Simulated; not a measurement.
# Optical spectrum of SiSO (model structure), level by level

Aim: to see which settings the spectrum of SiSO (model structure) depends on, and what each costs. The cell was made here by substitution or stacking, whether or not such a phase is known. It was built so: All C replaced by Si in the R3m structure of CSO.

Program: an electronic-structure code. Level of theory: DFT, PBE, plane-wave PAW, default files, scalar-relativistic, independent-particle optical response without local fields. Results are calculated unless marked as measured.

In doubt: masses and optical values from hybrid runs of this build are listed as unsure, which bears on optical spectra.

## Step 1: Starting point

Symmetry: R3m, No. 160, trigonal system. Conventional cell: a = 7.428 Å, b = 7.428 Å, c = 6.845 Å, α = 90.00°, β = 90.00°, γ = 120.00°. Nearest to S lie 1 Si at 1.76 Å. Nearest to Si lie 1 O at 1.33 Å and 1 S at 1.76 Å. Nearest to O lie 1 Si at 1.33 Å. All C replaced by Si in the R3m structure of CSO. Farther neighbours and most contacts between anions are not listed.

## Step 2: Relaxation

The structure was built or cut out here, so it is relaxed before any spectrum is computed.

This step: DFT, PBE, plane-wave PAW, default files, scalar-relativistic, relaxation.

input.yaml

```yaml
crystal:
  lattice:
    - [3.71407265, 2.14432084, 2.28157977]
    - [-3.71407265, 2.14432084, 2.28157977]
    - [0.0, -4.28864168, 2.28157977]
  atoms:
    - { symbol: S, position: [0.541004, 0.541004, 0.541004] }
    - { symbol: Si, position: [0.797703, 0.797703, 0.797703] }
    - { symbol: O, position: [0.991493, 0.991493, 0.991493] }
kpoints:
  mp_grid: { grid: [5, 5, 5] }
scf:
  occupations: { method: fermi_dirac, width: 0.05 }
hamiltonian:
  xc: pbe
  pseudopotentials: { kind: paw }
output:
  forces: true
  stress: true
relax:
  f_tol: 0.02
  max_steps: 50
  cell: {}
```

On the command line:

```console
$ dft run input.yaml --threads 2 --pin off --max-ram 5120MiB --backend cpu --events-out ev --progress --plain --runs-dir out
```

Numbers of over 12 decimals in the logs are rounded to 6 here.

The program printed:

```text
Engine: dft, aarch64-unknown-linux-gnu
Pseudopotentials: kind: paw
Pseudopotential: S, paw, valence charge 6, recommended cutoff 420 eV (normal), S.paw
Pseudopotential: Si, paw, valence charge 4, recommended cutoff 420 eV (normal), Si.paw
Pseudopotential: O, paw, valence charge 6, recommended cutoff 420 eV (normal), O.paw
Functional definition: PBE
  parameter kappa = 0.804
[...]
F+E_penalty+E_count = -2104.62710993 eV   max|allowed force component| = 3.571e-3 eV/Å   (the final SCF, on the basis selected at the relaxed cell)
  cell:  # Å, volume = 40.6989 Å³
    - [2.203481, 1.272180, 2.419766]
    - [-2.203481, 1.272180, 2.419766]
    - [1.291027244092423e-16, -2.544361, 2.419766]
  atoms:
    - { symbol: S, position: [0.499901, 0.499901, 0.499901] }
    - { symbol: Si, position: [0.805225, 0.805225, 0.805225] }
    - { symbol: O, position: [1.025074, 1.025074, 1.025074] }
[key lines of the parts left out:]
SCF converged after 8 iterations
Free energy (F): -2104.627110 eV
Fermi energy:    8.039759 eV
P = ⅓ Tr σ = 0.0092 GPa (0.092 kbar)
```

Run time: 32 s. Hardware: 2 threads of Arm Neoverse V1, shared host; peak memory 0.37 GiB; 61 s of CPU time.

The steps of the relaxation (22 of 24):

| step | energy less that of the first step (eV) | largest force component (eV/Å) | pressure (GPa) | volume (Å³) |
| --- | --- | --- | --- | --- |
| 1 | 0.0000 | 19.4996 | 19.30 | 109.03 |
| 2 | -1.9264 | 7.0342 | 5.41 | 106.25 |
| 3 | -2.2100 | 2.5131 | 1.18 | 106.41 |
| 4 | -2.2776 | 0.4935 | -0.23 | 100.72 |
| 5 | -2.3107 | 0.4267 | -0.84 | 92.94 |
| 6 | -2.3631 | 0.9151 | -1.12 | 81.38 |
| 8 | -2.4808 | 0.8413 | -0.55 | 62.02 |
| 9 | -2.5314 | 0.2712 | -1.06 | 54.37 |
| 10 | -2.4586 | 2.2746 | 7.55 | 47.36 |
| 11 | -2.5576 | 0.0541 | -0.29 | 51.35 |
| 12 | -2.5854 | 0.5640 | -0.74 | 48.21 |
| 13 | -2.6442 | 0.8024 | 2.45 | 43.61 |
| 14 | -2.6694 | 1.1280 | 3.26 | 37.77 |
| 15 | -2.5791 | 2.0718 | -7.92 | 44.20 |
| 16 | -2.7182 | 0.3305 | 0.24 | 39.85 |
| 17 | -2.6846 | 1.3865 | 4.91 | 41.27 |
| 19 | -2.7326 | 0.0673 | 0.18 | 40.68 |
| 20 | -2.7331 | 0.0223 | 0.12 | 40.83 |
| 21 | -2.7331 | 0.0044 | -0.02 | 40.86 |
| 22* | -2.7275 | 0.0039 | -0.20 | 40.86 |
| 23 | -2.7279 | 0.0036 | 0.02 | 40.70 |
| 24* | -2.7276 | 0.0036 | 0.01 | 40.70 |

Relaxation steps marked * repeat the geometry before them on a plane-wave basis chosen anew for their cell, so energy and pressure can jump there. Other such steps can lie between the rows shown. Relaxation steps 10, 15, 17 were tried and not accepted.

The run keeps the 6 symmetry operations that it works with, so distortions that break them were not tested.

| cell as run | before | after | change |
| --- | --- | --- | --- |
| a (Å) | 4.858 | 3.511 | -27.7 % |
| b (Å) | 4.858 | 3.511 | -27.7 % |
| c (Å) | 4.858 | 3.511 | -27.7 % |
| α (°) | 99.74 | 77.74 | -22.1 % |
| β (°) | 99.74 | 77.74 | -22.1 % |
| γ (°) | 99.74 | 77.74 | -22.1 % |
| volume (Å³/atom) | 36.34 | 13.57 | -62.7 % |

The atoms that moved most (Å, as changes of fractional coordinates times the final cell):

| atom | dx | dy | dz | length |
| --- | --- | --- | --- | --- |
| S1 | 0.000 | 0.000 | -0.298 | 0.298 |
| O3 | 0.000 | 0.000 | 0.244 | 0.244 |
| Si2 | 0.000 | 0.000 | 0.055 | 0.055 |

Final coordinates:

```cif
data_structure
_symmetry_space_group_name_H-M 'P 1'
_symmetry_Int_Tables_number 1
_cell_length_a 3.5113
_cell_length_b 3.5113
_cell_length_c 3.5113
_cell_angle_alpha 77.738
_cell_angle_beta 77.738
_cell_angle_gamma 77.738
_cell_volume 40.70
loop_
_atom_site_label
_atom_site_type_symbol
_atom_site_fract_x
_atom_site_fract_y
_atom_site_fract_z
_atom_site_occupancy
S1 S 0.49990 0.49990 0.49990 1
Si2 Si 0.80523 0.80523 0.80523 1
O3 O 0.02507 0.02507 0.02507 1
```

The relaxation ends with a largest force component of 0.0036 eV/Å and a pressure of 0.01 GPa.

## Step 3: Spectrum

With the density converged, the vertical transitions are summed over the zone.

This step: DFT, PBE, plane-wave PAW, default files, scalar-relativistic, independent-particle optical response without local fields.

input.yaml

```yaml
crystal:
  lattice:
    - [2.2034810369, 1.2721803698, 2.4197662314]
    - [-2.2034810369, 1.2721803698, 2.4197662314]
    - [0.0, -2.5443607396, 2.4197662314]
  atoms:
    - { symbol: S, position: [0.4999006661, 0.4999006661, 0.4999006661] }
    - { symbol: Si, position: [0.8052251299, 0.8052251299, 0.8052251299] }
    - { symbol: O, position: [1.025074204, 1.025074204, 1.025074204] }
kpoints:
  mp_grid: { grid: [7, 7, 7] }
scf:
  occupations: { method: fixed }
hamiltonian:
  xc: pbe
  pseudopotentials: { kind: paw }
output:
  optics:
    e_range: [0, 20]
    de: 0.05
    sigma: 0.1
    nscf_kmesh: { grid: [9, 9, 9] }
    bands: auto
```

The program printed:

```text
[...]
Crystal: 3 atoms, lattice volume = 40.699 Å³
Basis set: ecut = 420 eV, 789 PW (Γ)
Bands: 12, of which v1, the nominal top of the filled ones, is band 8 counted from 1 (7 counted from 0)
[...]
k-points: 44 of 343 (time reversal used)
[...]
SCF 1 converged in 9 iterations: F = -2104.632108 eV  dr2 = 8.08e-12
[...]
SCF converged after 9 iterations
Free energy (F): -2104.632108 eV
[...]
Fermi energy:    7.396967 eV
[...]
(head of the table of spectra)
# eps_inf(xx yy zz) = 11.595712 11.595712 9.159491
# eps_inf_bands = all
# eps_inf_summed_bands(xx yy zz) = 11.573424 11.573424 9.141809
# eps_inf_completed(xx yy zz) = 11.595712 11.595712 9.159491
# k_sum = mesh_cells
# eps2_relative_error = 0.0004
# eps_inf_relative_error = 0.0037
# f_sum_n_eff(xx yy zz) = 12.201277 12.201277 12.845997 of n_electrons = 16.000000
# f_sum_n_eff_momentum_only(xx yy zz) = 14.875587 14.875587 15.161117
# n_bands = 40
# n_bands_set_by = photon_energy
# valid_up_to_ev = 38.000798
# evaluated_top_ev = 61.250000
# all_electron_strengths = true
# band_completion = completed
# lanczos_steps = 6
# wanted_up_to_ev = 30.289935
# change_inside_cells = 0.0003 (estimated)
```

Wall time 54 s (2 threads); peak memory 0.7 GiB.

Read-outs, printed or worked out from the files:

| Item | Value |
| --- | --- |
| electronic dielectric constant ε∞, mean over x, y and z (by symmetry where fewer were run) | 10.78 |
| absorption onset, first axis (α over 10⁴ cm⁻¹, or the direct gap if that lies higher) | 1.233 eV |
| main peak of Im epsilon, first axis | 5.911 eV |
| photocurrent from vertical transitions in a film 500 nm thick on a perfect mirror (two passes), AM1.5G, no front reflection, all carriers collected | 38.11 mA/cm² |
| least direct gap on the mesh | 1.233 eV |
| bands summed | 40 |
| spectra valid up to | 38.00 eV |
| program's estimate of the k-sum error in Im epsilon | 0.04 % |
| electrons in the f-sum | 12.20 |

The Im ε has structure finer than the step of the table below, so its rows give means over 0.5 eV, whole bins alone (the curve runs from 0 to 20 eV). Peaks (eV: height): E ∥ x or y 3.20: 10.9, 4.75: 10.5, 5.90: 10.9, 7.30: 8.60; E ∥ z 4.75: 8.71, 6.20: 24.6, 9.75: 7.98.

The Im ε by photon energy; means over each step:

| photon energy (eV) | E ∥ x or y | E ∥ z |
| --- | --- | --- |
| 0.5 | 0 | 0 |
| 1.0 | 0.129 | 2.1e-4 |
| 1.5 | 4.42 | 0.121 |
| 2.0 | 7.39 | 1.57 |
| 2.5 | 10.1 | 4.20 |
| 3.0 | 9.98 | 5.29 |
| 3.5 | 8.63 | 5.81 |
| 4.0 | 7.45 | 6.34 |
| 4.5 | 8.60 | 8.38 |
| 5.0 | 8.03 | 7.12 |
| 5.5 | 8.86 | 11.5 |
| 6.0 | 10.5 | 23.7 |
| 6.5 | 7.81 | 14.5 |
| 7.0 | 7.37 | 6.02 |
| 7.5 | 7.76 | 4.59 |
| 8.0 | 4.65 | 3.95 |
| 8.5 | 3.84 | 3.83 |
| 9.0 | 3.94 | 3.59 |
| 9.5 | 3.72 | 6.70 |
| 10.0 | 3.63 | 6.75 |
| 10.5 | 3.24 | 3.75 |
| 11.0 | 2.76 | 3.11 |
| 11.5 | 2.62 | 2.45 |
| 12.0 | 2.48 | 2.09 |
| 12.5 | 2.19 | 1.84 |
| 13.0 | 1.95 | 1.53 |
| 13.5 | 1.57 | 1.25 |
| 14.0 | 1.41 | 1.10 |
| 14.5 | 1.24 | 0.991 |
| 15.0 | 1.01 | 0.798 |
| 15.5 | 0.918 | 0.799 |
| 16.0 | 0.850 | 0.777 |
| 16.5 | 0.753 | 0.719 |
| 17.0 | 0.702 | 0.627 |
| 17.5 | 0.662 | 0.598 |
| 18.0 | 0.677 | 0.565 |
| 18.5 | 0.570 | 0.578 |
| 19.0 | 0.546 | 0.641 |
| 19.5 | 0.503 | 0.616 |

## Step 4: Base functional on a coarse mesh, 7×7×7

To tell the functional's effect from that of the sum over k, the base functional is repeated as a sum at the points of a coarse mesh.

input.yaml, the sections that differ from step 3:

```yaml
kpoints:
  mp_grid: { grid: [5, 5, 5] }
scf:
  occupations: { method: fixed }
  n_extra_bands: 14
output:
  optics:
    e_range: [0, 15]
    de: 0.05
    sigma: 0.2
    nscf_kmesh: { grid: [7, 7, 7] }
    kdotp_interpolation: "off"
    bands: scf
# crystal, hamiltonian: as in step 3
```

The program printed:

```text
[...]
Crystal: 3 atoms, lattice volume = 40.699 Å³
Basis set: ecut = 420 eV, 789 PW (Γ)
Bands: 22, of which v1, the nominal top of the filled ones, is band 8 counted from 1 (7 counted from 0)
[...]
k-points: 19 of 125 (time reversal used)
[...]
SCF 1 converged in 10 iterations: F = -2104.627174 eV  dr2 = 4.94e-14
[...]
SCF converged after 10 iterations
Free energy (F): -2104.627174 eV
[...]
Fermi energy:    7.400265 eV
[...]
(head of the table of spectra)
# eps_inf(xx yy zz) = 11.954533 11.954533 9.142187
# eps_inf_bands = summed_by_request
# eps_inf_summed_bands(xx yy zz) = 11.954533 11.954533 9.142187
# k_sum = mesh_points (output.optics.kdotp_interpolation: off)
# eps_inf_relative_error = 0.0410
# f_sum_n_eff(xx yy zz) = 10.336568 10.336568 11.049700 of n_electrons = 16.000000
# f_sum_n_eff_momentum_only(xx yy zz) = 13.346369 13.346369 13.863506
# n_bands = 22
# valid_up_to_ev = 18.242682
# evaluated_top_ev = 40.900000
# all_electron_strengths = true
```

Wall time 3.7 s (2 threads); peak memory 0.27 GiB.

This step gave:

- electronic dielectric constant ε∞, mean over x, y and z (by symmetry where fewer were run): 11.02
- bands summed: 22
- spectra valid up to: 18.24 eV
- electrons in the f-sum: 10.34

The sum runs over mesh points 0.27 Å⁻¹ apart with no interpolation, so peaks are partly noise of the mesh and static values carry its error.

The runs together, line E ∥ x or y. Im ε, E ∥ x or y against photon energy; read off at these points:

| photon energy (eV) | base run | base functional on a coarse mesh, 7×7×7 |
| --- | --- | --- |
| 0.50 | 0 | 0 |
| 1.00 | 3.4e-4 | 1.33 |
| 1.50 | 4.85 | 2.15 |
| 2.00 | 7.36 | 7.00 |
| 2.50 | 10.6 | 10.9 |
| 2.70 | 9.99 | 12.6 |
| 3.00 | 9.68 | 7.12 |
| 3.20 | 10.9 | 7.97 |
| 3.50 | 8.18 | 8.72 |
| 4.00 | 7.31 | 7.66 |
| 4.50 | 8.40 | 6.43 |
| 4.75 | 10.5 | 11.7 |
| 5.00 | 7.53 | 7.34 |
| 5.50 | 9.03 | 8.76 |
| 5.90 | 10.9 | 8.76 |
| 6.00 | 10.8 | 8.84 |
| 6.50 | 7.58 | 7.74 |
| 7.00 | 7.22 | 7.94 |
| 7.30 | 8.60 | 7.40 |
| 7.50 | 7.51 | 8.59 |
| 8.00 | 4.43 | 4.49 |
| 8.50 | 3.81 | 3.36 |
| 9.00 | 4.03 | 3.90 |
| 9.50 | 3.69 | 3.76 |
| 10.00 | 3.72 | 4.01 |
| 10.50 | 3.22 | 2.96 |
| 11.00 | 2.76 | 2.22 |
| 11.50 | 2.63 | 3.07 |
| 12.00 | 2.50 | 2.02 |
| 12.50 | 2.17 | 2.48 |
| 13.00 | 1.95 | 1.94 |
| 13.50 | 1.56 | 1.47 |
| 14.00 | 1.40 | 1.35 |
| 14.50 | 1.25 | 1.32 |
| 15.00 | 0.992 | 1.14 |
| 15.50 | 0.921 | - |
| 16.00 | 0.848 | - |
| 16.50 | 0.755 | - |
| 17.00 | 0.703 | - |
| 17.50 | 0.668 | - |
| 18.00 | 0.692 | - |
| 18.50 | 0.568 | - |
| 19.00 | 0.572 | - |
| 19.50 | 0.499 | - |
| 20.00 | 0.489 | - |

ε∞ goes from 10.8 to 11.0 and the least direct gap stays at 1.23 eV, in 6.9 % of the base run's time. The lines are 0.2 eV wide here and 0.1 eV there, which moves peaks by itself. This run lacks the estimate for the higher bands; the summed bands alone gave 10.8 in the other.

## Step 5: Hybrid HSE06

With a share of exact exchange the empty bands move up; the electron-hole attraction is still left out at this level.

This step: DFT, HSE06, plane-wave PAW, default files, scalar-relativistic, independent-particle optical response without local fields.

Edit input.yaml of step 4 so:

```diff
@@ -15,3 +15,3 @@
 hamiltonian:
-  xc: pbe
+  xc: hse06
   pseudopotentials: { kind: paw }
@@ -23,3 +23,2 @@
     nscf_kmesh: { grid: [7, 7, 7] }
-    kdotp_interpolation: "off"
     bands: scf
```

The program printed:

```text
[...]
Crystal: 3 atoms, lattice volume = 40.699 Å³
Basis set: ecut = 420 eV, 789 PW (Γ)
Bands: 22, of which v1, the nominal top of the filled ones, is band 8 counted from 1 (7 counted from 0)
[...]
k-points: 19 of 125 (time reversal used)
[...]
SCF 3 converged in 7 iterations: F = -2105.184031 eV  dr2 = 7.47e-12
[...]
SCF 4 converged in 3 iterations: F = -2105.184031 eV  dr2 = 3.13e-12
[...]
Free energy (F): -2105.184031 eV
[...]
Fermi energy:    6.650623 eV
[...]
(head of the table of spectra)
# eps_inf(xx yy zz) = 7.695981 7.695981 6.782951
# eps_inf_bands = summed_by_request
# eps_inf_summed_bands(xx yy zz) = 7.695981 7.695981 6.782951
# k_sum = mesh_points (a hybrid's exchange is known at the k-points alone)
# f_sum_n_eff(xx yy zz) = 11.708144 11.708144 12.557559 of n_electrons = 16.000000
# f_sum_n_eff_momentum_only(xx yy zz) = 11.664696 11.664696 12.087053
# n_bands = 22
# valid_up_to_ev = 17.658224
# evaluated_top_ev = 44.700000
# all_electron_strengths = true
```

The job ended after 16 min (2 threads; peak memory 0.94 GiB).

Read-outs, printed or worked out from the files:

| Property | Result |
| --- | --- |
| electronic dielectric constant ε∞, mean over x, y and z (by symmetry where fewer were run) | 7.392 |
| least direct gap on the mesh | 2.236 eV |
| spectra valid up to | 17.66 eV |
| electrons in the f-sum | 11.71 |

The sum runs over mesh points 0.27 Å⁻¹ apart with no interpolation, so peaks are partly noise of the mesh and static values carry its error.

The Im ε, E ∥ x or y has structure finer than the step of the table below, so its rows give means over 0.5 eV, whole bins alone (the curve runs from 0 to 15 eV). Peaks (eV: height): yardstick 1.25: 6.80, 2.70: 12.6, 3.40: 9.19, 4.20: 9.25, 4.75: 11.7, 6.25: 9.77, 8.80: 4.65; hybrid HSE06 3.35: 9.17, 3.85: 9.18, 5.05: 7.80, 6.00: 10.1, 7.75: 8.34, 9.10: 8.14, 10.30: 4.60.

The runs together, line E ∥ x or y. Table of Im ε, E ∥ x or y by photon energy; means over each step:

| photon energy (eV) | yardstick | hybrid HSE06 |
| --- | --- | --- |
| 0.5 | 0.00117 | 0 |
| 1.0 | 2.30 | 0 |
| 1.5 | 3.20 | 4.9e-4 |
| 2.0 | 7.17 | 0.999 |
| 2.5 | 11.6 | 1.77 |
| 3.0 | 8.51 | 3.43 |
| 3.5 | 8.75 | 8.15 |
| 4.0 | 8.28 | 6.80 |
| 4.5 | 8.18 | 6.40 |
| 5.0 | 8.70 | 7.07 |
| 5.5 | 8.84 | 6.40 |
| 6.0 | 9.01 | 8.29 |
| 6.5 | 8.27 | 6.13 |
| 7.0 | 7.87 | 7.17 |
| 7.5 | 7.83 | 7.38 |
| 8.0 | 4.62 | 7.05 |
| 8.5 | 3.70 | 6.57 |
| 9.0 | 3.84 | 7.46 |
| 9.5 | 3.64 | 4.77 |
| 10.0 | 4.12 | 3.71 |
| 10.5 | 3.16 | 3.82 |
| 11.0 | 2.32 | 3.51 |
| 11.5 | 2.93 | 3.62 |
| 12.0 | 2.26 | 3.23 |
| 12.5 | 2.40 | 2.26 |
| 13.0 | 1.92 | 2.73 |
| 13.5 | 1.48 | 2.18 |
| 14.0 | 1.40 | 2.25 |
| 14.5 | 1.33 | 1.92 |

Against “base functional on a coarse mesh, 7×7×7”: ε∞ goes from 11.0 to 7.39 and the least direct gap goes from 1.23 to 2.24 eV, at 262 times that run's time.

## Step 6: Volume, -4 %

How does the response follow a deformation of the cell?

This step: DFT, PBE, plane-wave PAW, default files, scalar-relativistic, independent-particle optical response without local fields.

input.yaml

```yaml
crystal:
  lattice:
    - [2.1737006155, 1.2549866355, 2.3870626788]
    - [-2.1737006155, 1.2549866355, 2.3870626788]
    - [0.0, -2.509973271, 2.3870626788]
  atoms:
    - { symbol: S, position: [0.4999006661, 0.4999006661, 0.4999006661] }
    - { symbol: Si, position: [0.8052251299, 0.8052251299, 0.8052251299] }
    - { symbol: O, position: [1.025074204, 1.025074204, 1.025074204] }
kpoints:
  mp_grid: { grid: [7, 7, 7] }
scf:
  occupations: { method: fixed }
hamiltonian:
  xc: pbe
  pseudopotentials: { kind: paw }
output:
  optics:
    e_range: [0, 20]
    de: 0.05
    sigma: 0.1
    nscf_kmesh: { grid: [9, 9, 9] }
    bands: auto
```

The program printed:

```text
[...]
Crystal: 3 atoms, lattice volume = 39.071 Å³
Basis set: ecut = 420 eV, 763 PW (Γ)
Bands: 12, of which v1, the nominal top of the filled ones, is band 8 counted from 1 (7 counted from 0)
[...]
k-points: 44 of 343 (time reversal used)
[...]
SCF 1 converged in 10 iterations: F = -2104.604193 eV  dr2 = 5.84e-14
[...]
SCF converged after 10 iterations
Free energy (F): -2104.604193 eV
[...]
Fermi energy:    7.941077 eV
[...]
(head of the table of spectra)
# eps_inf(xx yy zz) = 11.157272 11.157272 8.922413
# eps_inf_bands = all
# eps_inf_summed_bands(xx yy zz) = 11.135389 11.135389 8.905008
# eps_inf_completed(xx yy zz) = 11.157272 11.157272 8.922413
# k_sum = mesh_cells
# eps2_relative_error = 0.0016
# eps_inf_relative_error = 0.0037
# f_sum_n_eff(xx yy zz) = 12.272769 12.272769 12.920012 of n_electrons = 16.000000
# f_sum_n_eff_momentum_only(xx yy zz) = 14.910974 14.910974 15.171044
# n_bands = 40
# n_bands_set_by = photon_energy
# valid_up_to_ev = 38.937204
# evaluated_top_ev = 62.650000
# all_electron_strengths = true
# band_completion = completed
# lanczos_steps = 6
# wanted_up_to_ev = 30.901624
# change_inside_cells = 0.0003 (estimated)
```

Wall time 23 s (2 threads); peak memory 0.69 GiB; 45 s of CPU time.

Numbers from this step:

| Item | Value |
| --- | --- |
| electronic dielectric constant ε∞, mean over x, y and z (by symmetry where fewer were run) | 10.41 |
| absorption onset, first axis (α over 10⁴ cm⁻¹, or the direct gap if that lies higher) | 1.366 eV |
| main peak of Im epsilon, first axis | 4.953 eV |
| photocurrent from vertical transitions in a film 500 nm thick on a perfect mirror (two passes), AM1.5G, no front reflection, all carriers collected | 33.91 mA/cm² |
| least direct gap on the mesh | 1.366 eV |
| bands summed | 40 |
| spectra valid up to | 38.94 eV |
| program's estimate of the k-sum error in Im epsilon | 0.16 % |
| electrons in the f-sum | 12.27 |

The atoms keep their fractional positions in the strained cell; they aren't relaxed.

(Continued in part 2 of 2.)

[Logs are printed without paths, hosts, clocks, repeated set-up lines and the standing remarks that a program may print on its own settings, such as how far it seeks lower states.]

[Hosts, paths, dates, database ids (printed as entryN), source tags and the programs' standing remarks are cut or masked in the printed files.]
